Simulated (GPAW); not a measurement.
# Quasiparticle gap of CdTe (P6_3mc) in GPAW

How does a plane-wave GW calculation on CdTe (P6_3mc) run from the first input to the gap?

Method: LDA and many-body steps on it, plane waves, in GPAW 26.7.0.

Report form: the programs' logs are mostly left out.

## Step 1: The structure

Symmetry: P6_3mc, No. 186, hexagonal system. The conventional cell has a = 4.633 Å, b = 4.633 Å, c = 7.602 Å, α = 90.00°, β = 90.00°, γ = 120.00°. Nearest to Cd lie 4 Te at 2.84 to 2.85 Å. Nearest to Te lie 4 Cd at 2.84 to 2.85 Å. Farther neighbours and most contacts between anions are not listed.

The cell and positions are those that the Materials Project relaxed with its own functionals (PBE, PBE+U or r2SCAN), kept fixed. This is not the form that CdTe usually takes at ambient conditions. Spin-orbit coupling is left out unless a step names it.

## Step 2: Ground state

This step: GPAW 26.7.0; DFT, LDA, plane waves, PAW.

The ground-state density comes first.

Contents of run.py:

```python
import json
import numpy as np
from gpaw.mpi import world
from ase import Atoms
from gpaw import GPAW, PW, FermiDirac

atoms = Atoms(['Cd', 'Cd', 'Te', 'Te'],
    cell=[[4.6332671542, 0.0000000000, 0.0000000000],
      [-2.3166335771, 4.0125270580, 0.0000000000],
      [0.0000000000, 0.0000000000, 7.6024321800]],
    scaled_positions=[[0.3333333333, 0.6666666667, 0.0003645600],
      [0.6666666667, 0.3333333333, 0.5003645600],
      [0.3333333333, 0.6666666667, 0.3746354400],
      [0.6666666667, 0.3333333333, 0.8746354400]],
    pbc=(True, True, True))
calc = GPAW(mode=PW(450),
    xc='LDA',
    kpts={'size': (6, 6, 4), 'gamma': True},
    occupations=FermiDirac(0.001),
    nbands=-8,
    convergence={'density': 1e-6, 'bands': -3},
    maxiter=100,
    txt='gs.txt')
atoms.calc = calc
res = {'energy': atoms.get_potential_energy()}
kpts = calc.get_ibz_k_points()
res['kpts'] = kpts
res['eigenvalues'] = [calc.get_eigenvalues(kpt=k) for k in range(len(kpts))]
res['n_electrons'] = calc.get_number_of_electrons()
calc.write('gs.gpw')

if world.rank == 0:
    with open('result.json', 'w') as f:
        json.dump(res, f, default=lambda x: x.tolist())
```

Command:

```console
$ mpirun -n 4 gpaw python run.py
```

It took 9.2 s on 4 MPI ranks of Intel Xeon Platinum 8488C (Sapphire Rapids), shared host; peak memory 0.8 GiB.

Numbers from this step:

```
total energy               : -12.48 eV
gap                        : 0.4341 eV
k of the valence top       : 0, 0, 0
k of the conduction bottom : 0, 0, 0
least direct gap           : 0.4341 eV
```

The gap is direct, at Γ.

## Step 3: Bands along the symmetry lines

Levels along a band path, at the cheap level, show where the edges lie and whether the meshes to come will hold them.

Contents of run.py:

```python
import json
import numpy as np
from gpaw.mpi import world
from gpaw import GPAW

path = [[0.000000, 0.000000, 0.000000],
    [0.062500, 0.000000, 0.000000],
    [0.125000, 0.000000, 0.000000],
    [0.187500, 0.000000, 0.000000],
    [0.250000, 0.000000, 0.000000],
    [0.312500, 0.000000, 0.000000],
    [0.375000, 0.000000, 0.000000],
    [0.437500, 0.000000, 0.000000],
    [0.500000, 0.000000, 0.000000],
    [0.479167, 0.041667, 0.000000],
    [0.458333, 0.083333, 0.000000],
    [0.437500, 0.125000, 0.000000],
    [0.416667, 0.166667, 0.000000],
    [0.395833, 0.208333, 0.000000],
    [0.375000, 0.250000, 0.000000],
    [0.354167, 0.291667, 0.000000],
    [0.333333, 0.333333, 0.000000],
    [0.291667, 0.291667, 0.000000],
    [0.250000, 0.250000, 0.000000],
    [0.208333, 0.208333, 0.000000],
    [0.166667, 0.166667, 0.000000],
    [0.125000, 0.125000, 0.000000],
    [0.083333, 0.083333, 0.000000],
    [0.041667, 0.041667, 0.000000],
    [0.000000, 0.000000, 0.000000],
    [0.000000, 0.000000, 0.062500],
    [0.000000, 0.000000, 0.125000],
    [0.000000, 0.000000, 0.187500],
    [0.000000, 0.000000, 0.250000],
    [0.000000, 0.000000, 0.312500],
    [0.000000, 0.000000, 0.375000],
    [0.000000, 0.000000, 0.437500],
    [0.000000, 0.000000, 0.500000],
    [0.062500, 0.000000, 0.500000],
    [0.125000, 0.000000, 0.500000],
    [0.187500, 0.000000, 0.500000],
    [0.250000, 0.000000, 0.500000],
    [0.312500, 0.000000, 0.500000],
    [0.375000, 0.000000, 0.500000],
    [0.437500, 0.000000, 0.500000],
    [0.500000, 0.000000, 0.500000],
    [0.479167, 0.041667, 0.500000],
    [0.458333, 0.083333, 0.500000],
    [0.437500, 0.125000, 0.500000],
    [0.416667, 0.166667, 0.500000],
    [0.395833, 0.208333, 0.500000],
    [0.375000, 0.250000, 0.500000],
    [0.354167, 0.291667, 0.500000],
    [0.333333, 0.333333, 0.500000],
    [0.291667, 0.291667, 0.500000],
    [0.250000, 0.250000, 0.500000],
    [0.208333, 0.208333, 0.500000],
    [0.166667, 0.166667, 0.500000],
    [0.125000, 0.125000, 0.500000],
    [0.083333, 0.083333, 0.500000],
    [0.041667, 0.041667, 0.500000],
    [0.000000, 0.000000, 0.500000],
    [0.500000, 0.000000, 0.500000],
    [0.500000, 0.000000, 0.437500],
    [0.500000, 0.000000, 0.375000],
    [0.500000, 0.000000, 0.312500],
    [0.500000, 0.000000, 0.250000],
    [0.500000, 0.000000, 0.187500],
    [0.500000, 0.000000, 0.125000],
    [0.500000, 0.000000, 0.062500],
    [0.500000, -0.000000, 0.000000],
    [0.333333, 0.333333, 0.500000],
    [0.333333, 0.333333, 0.437500],
    [0.333333, 0.333333, 0.375000],
    [0.333333, 0.333333, 0.312500],
    [0.333333, 0.333333, 0.250000],
    [0.333333, 0.333333, 0.187500],
    [0.333333, 0.333333, 0.125000],
    [0.333333, 0.333333, 0.062500],
    [0.333333, 0.333333, 0.000000]]
calc = GPAW('gs.gpw').fixed_density(kpts=path,
    symmetry='off',
    nbands=28,
    convergence={'bands': 24},
    txt='bands.txt')
res = {}
kpts = calc.get_ibz_k_points()
res['kpts'] = kpts
res['eigenvalues'] = [calc.get_eigenvalues(kpt=k) for k in range(len(kpts))]
res['n_electrons'] = calc.get_number_of_electrons()

if world.rank == 0:
    with open('result.json', 'w') as f:
        json.dump(res, f, default=lambda x: x.tolist())
```

Command:

```console
$ mpirun -n 4 gpaw python run.py
```

Wall time 19 s (4 MPI ranks); peak memory 0.96 GiB; 74 s of CPU time.

Numbers from this step:

```yaml
gap: 0.4341 eV
k_of_the_valence_top: 0, 0, 0
k_of_the_conduction_bottom: 0, 0, 0
least_direct_gap: 0.4341 eV
```

The gap is 0.434 eV, as in the run before at this level.

The electronic bands at the labelled points (eV, zero at the top of the highest filled band):

```tsv
point	band 15	band 16	band 17	band 18	band 19	band 20	band 21	band 22
Γ	-0.76	-0.08	0.00	0.00	0.43	1.44	4.46	4.46
halfway	-2.23	-1.33	-0.56	-0.39	2.12	2.55	4.25	4.73
M	-2.60	-1.78	-1.37	-0.75	2.34	2.46	4.00	5.12
halfway	-2.61	-2.12	-1.49	-1.28	3.18	3.26	3.64	5.30
K	-2.90	-1.87	-1.87	-1.69	3.29	3.92	3.92	6.22
halfway	-2.44	-1.69	-0.73	-0.67	2.52	3.18	4.08	4.38
Γ	-0.76	-0.08	0.00	0.00	0.43	1.44	4.46	4.46
halfway	-0.66	-0.66	-0.13	-0.13	1.47	1.56	4.43	4.58
A	-0.41	-0.41	-0.41	-0.41	1.79	1.79	4.92	4.92
halfway	-1.41	-1.41	-0.91	-0.91	2.59	2.59	4.12	4.12
L	-1.38	-1.38	-1.32	-1.32	2.09	2.09	3.74	3.74
halfway	-1.96	-1.96	-1.18	-1.18	2.53	2.53	4.28	4.28
H	-2.37	-2.37	-1.12	-1.12	2.73	2.73	4.91	4.91
halfway	-1.41	-1.41	-1.24	-1.24	2.93	2.93	4.14	4.14
A	-0.41	-0.41	-0.41	-0.41	1.79	1.79	4.92	4.92
jump to L	-1.38	-1.38	-1.32	-1.32	2.09	2.09	3.74	3.74
halfway	-2.17	-1.65	-1.16	-0.93	2.02	2.38	4.17	4.30
M	-2.60	-1.78	-1.37	-0.75	2.34	2.46	4.00	5.12
jump to H	-2.37	-2.37	-1.12	-1.12	2.73	2.73	4.91	4.91
halfway	-2.76	-1.91	-1.51	-1.51	3.32	3.32	3.76	5.54
K	-2.90	-1.87	-1.87	-1.69	3.29	3.92	3.92	6.22
```

## Step 4: Empty states on the mesh, 3×3×2 mesh, 917 bands

The sums over transitions need many empty states on a uniform mesh; this step solves for them.

Contents of run.py:

```python
import json
import numpy as np
from gpaw.mpi import world
from gpaw import GPAW

calc = GPAW('gs.gpw').fixed_density(kpts={'size': (3, 3, 2), 'gamma': True},
    parallel={'domain': 1, 'band': 1},
    txt='nscf.txt')
calc.diagonalize_full_hamiltonian(nbands=917)
calc.write('full.gpw', mode='all')
res = {}
kpts = calc.get_ibz_k_points()
res['kpts'] = kpts
res['eigenvalues'] = [calc.get_eigenvalues(kpt=k) for k in range(len(kpts))]
res['n_electrons'] = calc.get_number_of_electrons()

if world.rank == 0:
    with open('result.json', 'w') as f:
        json.dump(res, f, default=lambda x: x.tolist())
```

Command:

```console
$ mpirun -n 4 gpaw python run.py
```

It took 43 s on 4 MPI ranks; peak memory 3.3 GiB; 2.9 min of CPU time.

This step gave:

- gap: 0.4341 eV
- k of the valence top: 0, 0, 0
- k of the conduction bottom: 0, 0, 0
- least direct gap: 0.4341 eV
- k points computed: 6
- lowest point of the top converged band, above the valence top: 188.7264 eV

On this mesh the gap is 0.434 eV.

## Step 5: Screening and self-energy, 3×3×2 mesh, 421 bands, screening to 120 eV

Now the one-shot GW correction: screening in the RPA, then the self-energy of the levels asked for.

This step: G0W0 on LDA, plane waves, PAW.

Contents of run.py:

```python
import json
import numpy as np
from gpaw.mpi import world
from gpaw.response.g0w0 import G0W0

gw = G0W0('full.gpw',
    filename='gw',
    kpts=[0],
    bands=(16, 20),
    ecut=120,
    nbands=421,
    integrate_gamma='WS',
    ppa=True)
gw.calculate()
res = {mode: {k: v for k, v in r.items() if k != 'sigma_eskwn'}
       for mode, r in gw.all_results.items()}

if world.rank == 0:
    with open('result.json', 'w') as f:
        json.dump(res, f, default=lambda x: x.tolist())
```

Command:

```console
$ mpirun -n 4 gpaw python run.py
```

Elapsed: 98 s, on 4 MPI ranks; peak memory 2.1 GiB.

Numbers from this step:

```yaml
g0w0_gap_on_the_points_computed: 1.321 eV
least_direct_g0w0_gap_on_the_computed_points: 1.321 eV
z_at_the_valence_top: 0.7843
z_at_the_conduction_bottom: 0.7972
starting_gap_on_the_mesh: 0.4341 eV
k_of_the_valence_top: 0, 0, 0
k_of_the_conduction_bottom: 0, 0, 0
```

The gap on the mesh goes from 0.43 eV to 1.32 eV, a correction of +0.89 eV.

Limits: finite bands, cutoff and mesh; no spin-orbit coupling; coarse k mesh. v1 is the top filled band, c1 the lowest empty one. The levels before and after the correction (eV, zero at the valence-band top of each column):

```tsv
	conduction bottom	valence top
Kohn-Sham	0.43	0.00
G0W0	1.32	0.00
```

```tsv
	level	energy (eV)
Kohn-Sham	Γ v2-v1	0.000
Kohn-Sham	Γ c1	0.434
Kohn-Sham	Γ c2	1.440
G0W0	Γ v2-v1	0.000
G0W0	Γ c1	1.321
G0W0	Γ c2	2.194
```

## Step 6: Where the time went

Times are wall times on 4 MPI ranks of Intel Xeon Platinum 8488C (Sapphire Rapids), shared host, good to a factor of about two.

```tsv
step	time	share	memory (GiB)
ground state	9.2 s	5 %	0.8
bands along the symmetry lines	19 s	11 %	0.96
empty states on the mesh	43 s	26 %	3.3
screening and self-energy	98 s	58 %	2.1
```

## Step 7: What came out

- LDA gap: 0.43 eV, direct
- G0W0 gap on the mesh: 1.32 eV
- GW settings: 3×3×2 mesh, 421 bands, screening to 120 eV, Godby-Needs plasmon pole
- known limits: not at the basis limit; no spin-orbit coupling; coarse k mesh

**Reading.** G0W0 moves the gap on the mesh from 0.43 eV to 1.32 eV (+0.89 eV), with Z of 0.78 and 0.80 at the edges. Only 1 of the mesh's irreducible points was corrected, so a valley elsewhere could overtake. The dearest step here is «screening and self-energy». Bands and cutoff are finite, so the gap is not at the basis limit. The miss can reach some tenths of an eV and take either sign; the mesh is an error of its own. These stock PAW sets were not made for GW; the filled d or f shell of Te lies in the frozen core, which bears on start and correction. In the G0W0 run levels were corrected at 1 k point alone, so a gap called «on the mesh» is the least over those, and an edge elsewhere would be missed. The 3×3×2 mesh is coarse for this cell, which bears on the long-range parts of exchange and screening. The many-body steps are scalar-relativistic: spin-orbit coupling is not in them.

[Paths, hosts, dates, memory and timing lines, banners, echoed tables and standing remarks are left out of the program output.]

[Logs are printed without paths, hosts, clocks, repeated set-up lines and the standing remarks that a program may print on its own settings, such as how far it seeks lower states.]

[Runs of the session that timed out or met a known fault of the program may be left out.]

[Hosts, paths, dates, database ids (printed as entryN), source tags and the programs' standing remarks are cut or masked in the printed files.]
